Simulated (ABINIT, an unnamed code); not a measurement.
# How the form of the self-energy moves the gap of SrGaSiH (P3m1)

How much does the gap of SrGaSiH (P3m1) depend on the approximation to the self-energy?

Calculated with ABINIT 10.8.3; LDA and many-body steps on it, plane waves.

Most raw output is cut from this account.

### 1. The structure

Symmetry: P3m1, No. 156, trigonal system. Conventional cell: a = 4.188 Å, b = 4.188 Å, c = 5.003 Å, α = 90.00°, β = 90.00°, γ = 120.00°. Nearest to Sr lie 3 H at 2.47 Å and 3 Si at 3.28 Å and 3 Ga at 3.31 Å. Ga has 1 H at 1.77 Å and 3 Si at 2.47 Å nearest. Nearest to Si lie 3 Ga at 2.47 Å and 3 Sr at 3.28 Å and 3 H at 3.33 Å. Nearest to H lie 1 Ga at 1.77 Å and 3 Sr at 2.47 Å. Farther neighbours are not listed.

The cell and positions come from the Crystallography Open Database and are kept as given unless a step says otherwise.

### 2. Empty states on the mesh, 3×3×2 mesh, 155 bands

This step: ABINIT 10.8.3; DFT, LDA, plane waves, norm-conserving pseudopotentials.

The sums over transitions need many empty states on a uniform mesh; this step solves for them.

run.abi

```
acell 3*1.0 Angstrom
rprim 
  4.188100000006 -0.000000000001 0.000000000000
  -2.094050000002 3.627000993595 0.000000000000
  0.000000000000 0.000000000000 5.002500000000
ntypat 4
znucl 38 31 14 1
natom 4
typat 1 2 3 4
xred 
  0.000000000000 0.000000000000 0.000000000000
  0.666666666667 0.333333333333 0.549400000000
  0.333333333333 0.666666666667 0.444400000000
  0.666666666667 0.333333333333 0.903100000000
pp_dirpath "pseudos"
pseudos "Sr.upf, Ga.upf, Si.upf, H.upf"
ecut 45
ngkpt 3 3 2
nshiftk 1
shiftk 0 0 0
kptopt 1
chksymbreak 0
iscf -2
irdden 1
istwfk *1
nband 155
nbdbuf 14
tolwfr 1e-09
nstep 60
prtvol 0
indata_prefix "in"
outdata_prefix "out"
tmpdata_prefix "tmp"
```

Launch:

```
OMP_NUM_THREADS=1 mpirun -n 4 abinit run.abi > log
```

Elapsed: 87 s, on 4 MPI ranks of Arm Neoverse V1, shared host; peak memory 0.43 GiB; 5.8 min of CPU time.

This step gave:

```yaml
gap: 0.6675 eV
k_of_the_valence_top: 0, 0, 0.5
k_of_the_conduction_bottom: 0.3333, 0.3333, 0
least_direct_gap: 0.8800 eV
k_points_computed: 6
lowest_point_of_the_top_converged_band_above_the_valence_top: 67.5327 eV
```

On this mesh the gap is 0.667 eV.

The density comes from a self-consistent run that is not shown.

### 3. Screening, 3×3×2 mesh, 68 bands, screening to 114.3 eV

The RPA dielectric matrix is built and inverted for each q.

This step: RPA screening on LDA, plane waves, norm-conserving pseudopotentials.

Edit run.abi of step 2 so:

```diff
@@ -22,10 +22,11 @@
 chksymbreak 0
-iscf -2
-irdden 1
 istwfk *1
-nband 155
-nbdbuf 14
-tolwfr 1e-09
-nstep 60
-prtvol 0
+occopt 1
+irdwfk 1
+optdriver 3
+nband 68
+ecuteps 4.2
+inclvkb 2
+awtr 1
+symchi 1
 indata_prefix "in"
```

Wall time 17 s (4 MPI ranks); peak memory 0.83 GiB; 67 s of CPU time.

This step gave:

```
ε∞ with local fields, on this mesh, along the program's q direction : 41.36
the same without local fields                                       : 45.89
plasma frequency                                                    : 25.56 eV
plane waves in the screening matrix                                 : 225
```

Local fields lower ε∞ by 10 %. On a Γ-centred mesh this coarse the value itself is usually too large, while a short band sum pulls it down.

### 4. G0W0, Godby-Needs plasmon pole

The self-energy is evaluated for the states that the input lists, and the levels follow from it, in one-shot runs by the linearised quasiparticle equation.

This step: G0W0 on LDA, plane waves, norm-conserving pseudopotentials.

Edit run.abi of step 3 so:

```diff
@@ -25,8 +25,19 @@
 irdwfk 1
-optdriver 3
+optdriver 4
 nband 68
+gwcalctyp 0
+ecutsigx 45
+symsigma 1
+nkptgw 3
+kptgw 
+  0.0000000000 0.0000000000 0.5000000000
+  0.3333333333 0.3333333333 0.0000000000
+  0.0000000000 0.0000000000 0.0000000000
+bdgw 
+  16 21
+  17 20
+  17 21
 ecuteps 4.2
-inclvkb 2
-awtr 1
-symchi 1
+irdscr 1
+ppmodel 1
 indata_prefix "in"
```

Elapsed: 9.4 s, on 4 MPI ranks; peak memory 0.66 GiB.

This step gave:

* G0W0 gap on the points computed: 1.299 eV
* starting gap on the mesh: 0.6675 eV
* k of the valence top: 0, 0, 0.5
* k of the conduction bottom: 0.3333, 0.3333, 0
* Z at the valence top: 0.775
* Z at the conduction bottom: 0.793
* least direct G0W0 gap on the computed points: 1.731 eV

The gap on the mesh goes from 0.67 eV to 1.30 eV, a correction of +0.63 eV.

### 5. G0W0, Engel-Farid plasmon pole

Edit run.abi of step 4 so:

```diff
@@ -41,3 +41,3 @@
 irdscr 1
-ppmodel 1
+ppmodel 4
 indata_prefix "in"
```

Wall time 6.8 s (4 MPI ranks); peak memory 0.63 GiB; 27 s of CPU time.

This step gave:

```
G0W0 gap on the points computed              : 1.284 eV
starting gap on the mesh                     : 0.6675 eV
k of the valence top                         : 0, 0, 0.5
k of the conduction bottom                   : 0.3333, 0.3333, 0
Z at the valence top                         : 0.777
Z at the conduction bottom                   : 0.796
least direct G0W0 gap on the computed points : 1.654 eV
```

Against G0W0 in ABINIT (3×3×2 mesh, 68 bands, screening to 114.3 eV, Godby-Needs plasmon pole), the gap moves by −0.015 eV.

### 6. G0W0, von der Linden-Horsch plasmon pole

Edit run.abi of step 5 so:

```diff
@@ -41,3 +41,3 @@
 irdscr 1
-ppmodel 4
+ppmodel 3
 indata_prefix "in"
```

Elapsed: 6.8 s, on 4 MPI ranks; peak memory 0.62 GiB; 27 s of CPU time.

Numbers from this step:

- G0W0 gap on the points computed: 1.336 eV
- starting gap on the mesh: 0.6675 eV
- k of the valence top: 0, 0, 0.5
- k of the conduction bottom: 0.3333, 0.3333, 0
- least direct G0W0 gap on the computed points: 1.770 eV

Against G0W0 in ABINIT (3×3×2 mesh, 68 bands, screening to 114.3 eV, Godby-Needs plasmon pole), the gap moves by +0.037 eV.

### 7. One-shot Hartree-Fock

This step: one-shot Hartree-Fock on LDA, plane waves, norm-conserving pseudopotentials.

Edit run.abi of step 6 so:

```diff
@@ -26,4 +26,4 @@
 optdriver 4
-nband 68
-gwcalctyp 0
+nband 22
+gwcalctyp 5
 ecutsigx 45
@@ -39,5 +39,4 @@
   17 21
-ecuteps 4.2
-irdscr 1
-ppmodel 3
+ixc_sigma 40
+fftgw 31
 indata_prefix "in"
```

Run time: 5 s. Hardware: 4 MPI ranks; peak memory 0.19 GiB; 19 s of CPU time.

Numbers from this step:

* quasiparticle gap on the points computed: 5.857 eV
* starting gap on the mesh: 0.6675 eV
* k of the valence top: 0, 0, 0.5
* k of the conduction bottom: 0.3333, 0.3333, 0
* least direct quasiparticle gap on the computed points: 6.741 eV

Against G0W0 in ABINIT (3×3×2 mesh, 68 bands, screening to 114.3 eV, Godby-Needs plasmon pole), the gap moves by +4.558 eV.

### 8. Side by side

Times are wall times on 4 MPI ranks of Arm Neoverse V1, shared host, good to a factor of about two. A run's time includes the screening step that it read.

```
                                     run   mesh  bands  screening cutoff (eV)  DFT gap (eV)  gap on the mesh (eV)  direct (eV)  ε∞ used  time
          G0W0, Godby-Needs plasmon pole  3×3×2     68                  114.3         0.667                 1.299        1.731    41.36  26 s
          G0W0, Engel-Farid plasmon pole  3×3×2     68                  114.3         0.667                 1.284        1.654    41.36  24 s
G0W0, von der Linden-Horsch plasmon pole  3×3×2     68                  114.3         0.667                 1.336        1.770    41.36  24 s
                   one-shot Hartree-Fock  3×3×2      -                      -         0.667                 5.857        6.741        -   5 s
```

### 9. Summary of results

| Item | Value |
| --- | --- |
| G0W0, Godby-Needs plasmon pole | 1.299 eV |
| G0W0, Engel-Farid plasmon pole | 1.284 eV |
| G0W0, von der Linden-Horsch plasmon pole | 1.336 eV |
| one-shot Hartree-Fock | 5.857 eV |
| known limits | not at the basis limit; mesh may overstate the screening; no spin-orbit coupling; coarse k mesh |

**Reading.** G0W0, Engel-Farid plasmon pole: −0.015 eV against G0W0, Godby-Needs plasmon pole. G0W0, von der Linden-Horsch plasmon pole: +0.037 eV against G0W0, Godby-Needs plasmon pole. One-shot Hartree-Fock: +4.558 eV against G0W0, Godby-Needs plasmon pole. Bare exchange alone opens the gap to 5.86 eV; against G0W0, correlation takes back 4.56 eV. Bands and cutoff are finite, so the gap is not at the basis limit. The miss can reach some tenths of an eV and take either sign; the mesh is an error of its own. In the G0W0 runs levels were corrected at 3 k points alone, so a gap called «on the mesh» is the least over those, and an edge elsewhere would be missed. A denser mesh or path gives a starting gap of 0.32 eV: the GW mesh misses a band edge, so its gaps are not the fundamental one. The 3×3×2 mesh is coarse for this cell, which bears on the long-range parts of exchange and screening. For the LDA start: The RPA ε∞ on this mesh reaches over 25; with a narrow direct gap a coarse mesh can overstate it, and the correction is then too small. The many-body steps are scalar-relativistic: spin-orbit coupling is not in them.

[Paths, hosts, dates, memory and timing lines, banners, echoed tables and standing remarks are left out of the program output.]

[Logs are printed without paths, hosts, clocks, repeated set-up lines and the standing remarks that a program may print on its own settings, such as how far it seeks lower states.]

[Runs of the session that timed out or met a known fault of the program may be left out.]

[Hosts, paths, dates, database ids (printed as entryN), source tags and the programs' standing remarks are cut or masked in the printed files.]

[G0W0 gaps are taken among the corrected bands and points alone; a level outside them can change the order at an edge.]

[Where the unnamed code stands beside ABINIT at settings called matched, ABINIT's density can come from a denser mesh and the files from another edition; pairs whose starting gaps differed by over 0.03 eV were left out, so agreement reads better than it is.]
